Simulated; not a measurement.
# HgIBr (model structure): what the settings do to the optical spectrum, part 2 of 2

Settings are changed, step by step, from a base run on HgIBr (model structure). The structure is a model built here, which may or may not match a known phase.

DFT, PBE, plane-wave PAW, default files, scalar-relativistic, independent-particle optical response without local fields.

So far. Step 5 (Biaxial strain, x +6.0 %, y +6.0 %): The static polarisability goes from 3.06 to 3.23 Å, the least direct gap goes from 1.66 to 1.43 eV, the onset goes from 1.73 to 1.44 eV and the strongest peak goes from 3.44 to 2.96 eV, at about the same cost.

### 6. Another setting tried

In this try the input is made faulty on purpose, to show what that does.

input.yaml reads:

```yaml
crystal:
  lattice:
    - [4.2699847239, 3.0e-09, 0.0]
    - [2.1349923593, 3.6979152462, 0.0]
    - [0.0, 0.0, 30.1431011523]
  atoms:
    - { symbol: Hg, position: [0.6666666667, 0.6666666667, 0.3157353287] }
    - { symbol: I, position: [0.3333333333, 0.3333333333, 0.3742598922] }
    - { symbol: Br, position: [0.0, 0.0, 0.2645777357] }
  periodic: [true, true, false]
kpoints:
  mp_grid: { grid: [7, 7, 1] }
scf:
  occupations: { method: methfessel_paxton, width: 1.0 }
  max_iter: 60
hamiltonian:
  xc: pbe
  pseudopotentials: { kind: paw }
output:
  optics:
    e_range: [0, 20]
    de: 0.05
    sigma: 0.1
    nscf_kmesh: { grid: [15, 15, 1] }
    bands: { spectra_wanted_up_to: 20 }
```

Launch:

```
$ dft run input.yaml --threads 4 --pin off --max-ram 8192MiB --backend cpu --events-out ev --progress --plain --runs-dir out
```

Numbers of over 12 decimals in the logs are rounded to 6 here.

Log:

```text
band count auto-derived: 39 (N_el = 44.0; filled up to band 22; 27 by the electrons, moments and atoms)
[...]
Crystal: 3 atoms, lattice volume = 475.961 Å³
Basis set: ecut = 420 eV, 9251 PW (Γ)
Bands: 39, of which v1, the nominal top of the filled ones, is band 22 counted from 1 (21 counted from 0)
Symmetry: 6 space group operations
[...]
k-points: 8 of 49 (time reversal used)
[...]
SCF iter   1: F=—  HF=-24110.367821 eV  |F-HF|=—  |Δ(HF+E_count)|=         —  Δρ=8.66e-4  dr2=1.29e-2  ethr=1.77e-3  ⟨swp⟩=13.1  Hψ=2391  notcnv=0
[...]
SCF iter  10: F=-24110.367616 eV  HF=-24110.367616 eV  |F-HF|=7.28e-12  |Δ(HF+E_count)|=  5.09e-11  S|Δr|=    0.00e0  Δρ=2.53e-8  dr2=1.63e-12  ethr=1.00e-12  ⟨swp⟩=21.1  Hψ=2253  notcnv=0
SCF 1 converged in 10 iterations: F = -24110.367616 eV  dr2 = 1.63e-12
[...]
SCF converged after 10 iterations
Stability not checked: this state was not tested for a lower state beside it, because cold or Methfessel-Paxton smearing, or corrected tetrahedra, fill the levels in a way that the test cannot read (fill_not_monotonic; see scf.lower_state_search)
Free energy (F): -24110.367616 eV
[...]
Internal energy: -24110.691397 eV  (E = F + TS)
E sigma→0 (E₀):  -24110.448561 eV
Entropy (-TS):   0.323781 eV (107.927 meV/atom)
Fermi energy:    -6.008873 eV
Step filling:    the computed levels leave a gap of 1.7051 eV = 1.7 smearing widths at the electron count; against every level under it full and every level over it empty, smearing changes F+E_penalty+E_count by +136.432 meV and its σ→0 estimate by +55.487 meV
[...]
--- Band table (eV; the first three rows and the last of 8) ---
  k-point 0: bands = [... 18 lower, -7.3660, -7.3660, -6.4773, -6.4773, -4.7722, -1.9041, -0.6611, -0.0730, ... 13 higher]
  k-point 1: bands = [... 18 lower, -7.4935, -7.4144, -7.0134, -6.5498, -4.4180, -1.3446, -0.7182, -0.1663, ... 13 higher]
  k-point 2: bands = [... 18 lower, -7.8335, -7.8087, -7.1100, -6.6551, -4.3721, -1.2750, -0.0849, 0.4567, ... 13 higher]
  k-point 7: bands = [... 18 lower, -8.6821, -8.2705, -7.1947, -6.8987, -4.3142, -0.3122, 0.1269, 0.9524, ... 13 higher]
  the weakly bound empty levels are not read free of the cell's end (no_gap_told)
```

Run time: 2.5 min. Hardware: 4 threads of Intel Xeon Platinum 8375C at 2.90GHz (Ice Lake), shared host; peak memory 2.8 GiB.

The run finished. A setting was moved off its sound value on purpose, so it serves as a test and not as the result.

The fault put into the input: a smearing of electronvolts (scf.occupations).

The base run's input doesn't have this fault.

The static polarisability hardly moves (3.055 to 3.052 Å), the least direct gap goes from 1.66 to 1.71 eV, the onset goes from 1.73 to 1.80 eV and the strongest peak goes from 3.44 to 3.41 eV, at 1.7 times the base run's time.

The absorbance of the free sheet has structure finer than the step of the table below, so its rows give means over 1 eV, whole bins alone (the curve runs from 0 to 20 eV). Peaks (eV: height): sound run 3.5: 18.3, 4.5: 8.94, 5.5: 16.2, 7.2: 12.8, 7.5: 12.4, 9.3: 12.7, 10.8: 9.45; this run 3.4: 18.7, 5.5: 17.0, 7.2: 12.9, 7.5: 12.5, 9.3: 12.7, 10.8: 9.55.

The runs together. Absorbance of the free sheet against photon energy; means over each step:

| photon energy (eV) | sound run (%) | this run (%) |
| --- | --- | --- |
| 1 | 1.9e-4 | 2.6e-5 |
| 2 | 1.19 | 1.00 |
| 3 | 6.14 | 6.73 |
| 4 | 8.40 | 8.13 |
| 5 | 6.35 | 6.06 |
| 6 | 8.31 | 8.57 |
| 7 | 10.6 | 10.6 |
| 8 | 8.85 | 8.77 |
| 9 | 8.75 | 8.83 |
| 10 | 7.59 | 7.52 |
| 11 | 7.05 | 6.94 |
| 12 | 5.98 | 5.99 |
| 13 | 6.13 | 6.14 |
| 14 | 4.79 | 4.82 |
| 15 | 3.55 | 3.57 |
| 16 | 3.88 | 3.84 |
| 17 | 4.15 | 4.12 |
| 18 | 4.15 | 4.14 |
| 19 | 3.63 | 3.62 |

### 7. Coarser mesh, 6×6×1

The spectrum is a sum over the zone, so the mesh is the first thing to converge.

input.yaml, as its differences from that of step 6:

```diff
@@ -13,4 +13,3 @@
 scf:
-  occupations: { method: methfessel_paxton, width: 1.0 }
-  max_iter: 60
+  occupations: { method: fixed }
 hamiltonian:
@@ -23,3 +22,3 @@
     sigma: 0.1
-    nscf_kmesh: { grid: [15, 15, 1] }
+    nscf_kmesh: { grid: [6, 6, 1] }
     bands: { spectra_wanted_up_to: 20 }
```

Log:

```text
[...]
Crystal: 3 atoms, lattice volume = 475.961 Å³
Basis set: ecut = 420 eV, 9251 PW (Γ)
Bands: 27, of which v1, the nominal top of the filled ones, is band 22 counted from 1 (21 counted from 0)
[...]
k-points: 8 of 49 (time reversal used)
[...]
SCF 1 converged in 11 iterations: F = -24110.502322 eV  dr2 = 9.59e-12
[...]
SCF converged after 11 iterations
Free energy (F): -24110.502322 eV
[...]
Fermi energy:    -6.412112 eV
[...]
(head of the table of spectra)
# eps_inf(xx yy zz) = 2.274122 2.274122 2.042138
# eps_inf_bands = all
# eps_inf_summed_bands(xx yy zz) = 2.258950 2.258950 2.026992
# eps_inf_completed(xx yy zz) = 2.274122 2.274122 2.042138
# k_sum = mesh_cells
# eps2_relative_error = 0.0014
# eps_inf_relative_error = 0.0042
# f_sum_n_eff(xx yy zz) = 29.504318 29.504318 29.433560 of n_electrons = 44.000000
# f_sum_n_eff_momentum_only(xx yy zz) = 19.328782 19.328782 19.346865
# n_bands = 145
# n_bands_set_by = photon_energy
# valid_up_to_ev = 28.037547
# evaluated_top_ev = 144.250000
# all_electron_strengths = true
# band_completion = completed
# lanczos_steps = 5
# wanted_up_to_ev = 20.000000
# change_inside_cells = 0.0003 (estimated)
```

It took 32 s on 4 threads; peak memory 1.8 GiB.

Read-outs, printed or worked out from the files:

| Quantity | Value |
| --- | --- |
| static polarisability along x | 3.056 Å |
| onset (0.5 % absorbance, or the direct gap if higher) | 1.727 eV |
| strongest absorbance peak | 3.440 eV |
| peak absorbance | 18.35 % |
| least direct gap on the mesh | 1.663 eV |
| bands summed | 145 |
| spectra valid up to | 28.04 eV |
| program's estimate of the k-sum error in Im epsilon | 0.14 % |
| electrons in the f-sum | 29.50 |

The absorbance of the free sheet has structure finer than the step of the table below, so its rows give means over 0.5 eV, whole bins alone (the curve runs from 0 to 20 eV). Peaks (eV: height): base run 3.45: 18.3, 4.55: 8.94, 5.45: 16.2, 7.20: 12.8, 7.55: 12.4, 9.30: 12.7, 10.85: 9.45; coarser mesh, 6×6×1 3.45: 18.3, 4.55: 8.94, 5.45: 16.2, 7.20: 12.8, 7.55: 12.4, 9.30: 12.7, 10.85: 9.45.

The runs together. Absorbance of the free sheet against photon energy; means over each step:

```
photon energy (eV)  base run (%)  coarser mesh, 6×6×1 (%)
               1.0             0                        0
               1.5         0.113                    0.113
               2.0          1.26                     1.26
               2.5          2.41                     2.41
               3.0          3.79                     3.79
               3.5          12.9                     12.9
               4.0          7.32                     7.32
               4.5          6.77                     6.77
               5.0          3.20                     3.19
               5.5          12.2                     12.2
               6.0          7.23                     7.24
               6.5          8.22                     8.22
               7.0          11.5                     11.5
               7.5          10.8                     10.8
               8.0          8.51                     8.51
               8.5          5.95                     5.95
               9.0          8.97                     8.97
               9.5          10.1                     10.1
              10.0          7.61                     7.61
              10.5          6.77                     6.78
              11.0          7.85                     7.85
              11.5          5.64                     5.64
              12.0          5.87                     5.88
              12.5          6.82                     6.82
              13.0          5.90                     5.90
              13.5          5.71                     5.71
              14.0          4.60                     4.60
              14.5          4.04                     4.04
              15.0          3.30                     3.30
              15.5          3.88                     3.88
              16.0          3.87                     3.87
              16.5          3.83                     3.83
              17.0          4.16                     4.16
              17.5          4.54                     4.54
              18.0          4.09                     4.09
              18.5          3.85                     3.85
              19.0          3.65                     3.65
              19.5          3.13                     3.13
```

The static polarisability stays at 3.06 Å, the least direct gap stays at 1.66 eV, the onset stays at 1.73 eV and the strongest peak stays at 3.44 eV, in 36 % of the base run's time.

### 8. Sum at the mesh points, 13×13×1

How good is the plain sum over mesh points?

input.yaml, as its differences from that of step 7:

```diff
@@ -22,3 +22,4 @@
     sigma: 0.1
-    nscf_kmesh: { grid: [6, 6, 1] }
+    nscf_kmesh: { grid: [13, 13, 1] }
+    kdotp_interpolation: "off"
     bands: { spectra_wanted_up_to: 20 }
```

Log:

```text
[...]
Crystal: 3 atoms, lattice volume = 475.961 Å³
Basis set: ecut = 420 eV, 9251 PW (Γ)
Bands: 27, of which v1, the nominal top of the filled ones, is band 22 counted from 1 (21 counted from 0)
[...]
k-points: 8 of 49 (time reversal used)
[...]
SCF 1 converged in 11 iterations: F = -24110.502322 eV  dr2 = 9.59e-12
[...]
SCF converged after 11 iterations
Free energy (F): -24110.502322 eV
[...]
Fermi energy:    -6.412112 eV
[...]
(head of the table of spectra)
# eps_inf(xx yy zz) = 2.273860 2.273860 2.042051
# eps_inf_bands = all
# eps_inf_summed_bands(xx yy zz) = 2.258709 2.258709 2.026795
# eps_inf_completed(xx yy zz) = 2.273860 2.273860 2.042051
# k_sum = mesh_points (output.optics.kdotp_interpolation: off)
# eps_inf_relative_error = 0.0005
# f_sum_n_eff(xx yy zz) = 29.447247 29.447247 29.387938 of n_electrons = 44.000000
# f_sum_n_eff_momentum_only(xx yy zz) = 19.329527 19.329527 19.342754
# n_bands = 145
# n_bands_set_by = photon_energy
# valid_up_to_ev = 28.037547
# evaluated_top_ev = 143.750000
# all_electron_strengths = true
# band_completion = completed
# lanczos_steps = 5
# wanted_up_to_ev = 20.000000
```

Wall time 46 s (4 threads); peak memory 2 GiB.

Read-outs, printed or worked out from the files:

```
electrons in the f-sum : 29.45
```

The sum runs over mesh points 0.13 Å⁻¹ apart with no interpolation, so peaks are partly noise of the mesh and static values carry its error.

The absorbance of the free sheet has structure finer than the step of the table below, so its rows give means over 0.5 eV, whole bins alone (the curve runs from 0 to 20 eV). Peaks (eV: height): base run 3.45: 18.3, 4.55: 8.94, 5.45: 16.2, 7.20: 12.8, 7.55: 12.4, 9.30: 12.7, 10.85: 9.45; sum at the mesh points, 13×13×1 3.45: 18.4, 3.95: 9.51, 5.70: 15.3, 7.05: 13.3, 7.60: 13.7, 9.45: 13.0, 10.90: 10.4.

The runs together. Table of absorbance of the free sheet by photon energy; means over each step:

```
photon energy (eV)  base run (%)  sum at the mesh points, 13×13×1 (%)
               1.0             0                                    0
               1.5         0.113                                0.112
               2.0          1.26                                 1.26
               2.5          2.41                                 2.30
               3.0          3.79                                 4.00
               3.5          12.9                                 12.9
               4.0          7.32                                 7.09
               4.5          6.77                                 6.71
               5.0          3.20                                 3.68
               5.5          12.2                                 12.7
               6.0          7.23                                 5.71
               6.5          8.22                                 8.83
               7.0          11.5                                 11.4
               7.5          10.8                                 11.0
               8.0          8.51                                 8.34
               8.5          5.95                                 5.94
               9.0          8.97                                 9.10
               9.5          10.1                                 9.89
              10.0          7.61                                 7.56
              10.5          6.77                                 6.84
              11.0          7.85                                 7.93
              11.5          5.64                                 5.68
              12.0          5.87                                 5.87
              12.5          6.82                                 6.67
              13.0          5.90                                 6.05
              13.5          5.71                                 5.65
              14.0          4.60                                 4.55
              14.5          4.04                                 4.13
              15.0          3.30                                 3.31
              15.5          3.88                                 3.81
              16.0          3.87                                 3.94
              16.5          3.83                                 3.75
              17.0          4.16                                 4.15
              17.5          4.54                                 4.52
              18.0          4.09                                 4.13
              18.5          3.85                                 3.82
              19.0          3.65                                 3.63
              19.5          3.13                                 3.18
```

The static polarisability stays at 3.06 Å and the least direct gap stays at 1.66 eV, in 53 % of the base run's time.

### 9. Cost and result

Missteps, static runs and runs along another axis are left out of this table.

Times are for 4 threads of Intel Xeon Platinum 8375C at 2.90GHz (Ice Lake), shared host. The series side by side:

```
no.                                                run  static polarisability along x (Å)  least direct gap on the mesh (eV)  time  memory (GiB)
  1                                           spectrum                              3.055                              1.663  87 s           2.1
  2                 biaxial strain, x +6.0 %, y +6.0 %                              3.232                              1.430  79 s           2.3
  3                                coarser mesh, 6×6×1                              3.056                              1.663  32 s           1.8
  4  sum at the mesh points, 13×13×1 (k not converged)                              3.056                              1.663  46 s           2.0
```

### 10. Results

```
static polarisability along x                         : 3.06 Å
onset (0.5 % absorbance, or the direct gap if higher) : 1.73 eV
strongest absorbance peak                             : 3.44 eV
peak absorbance                                       : 18.3 %
```

**Reading.** The static polarisability, missteps apart, moves most in “biaxial strain, x +6.0 %, y +6.0 %” (+6 %). It changes by under 1 % in “coarser mesh, 6×6×1” and “sum at the mesh points, 13×13×1”. In the base run the highest peak of the absorbance is 18.3 % of normally incident light, at 3.44 eV (E ∥ x, up to 20 eV). Across the runs of step 9 the static polarisability along x runs from 3.06 Å (spectrum) to 3.23 Å (biaxial strain, x +6.0 %, y +6.0 %), while the wall time spans a factor of 2.8. Excitons and phonon-assisted transitions are missing, and so are local fields; PBE gaps are as a rule too small, which pulls the onset down and the polarisability up, while the missing spin-orbit coupling works the other way with such heavy atoms. In the base run ε includes the program's bounded estimate of what the bands above those summed add. Spin-orbit coupling is left out although heavy atoms are present. In the base run the cell is 30.1 Å high, and the in-plane polarisability is (ε − 1) times that height over 4π; a run in another cell uses its own height.

[Logs are printed without paths, hosts, clocks, repeated set-up lines and the standing remarks that a program may print on its own settings, such as how far it seeks lower states.]

[Hosts, paths, dates, database ids (printed as entryN), source tags and the programs' standing remarks are cut or masked in the printed files.]
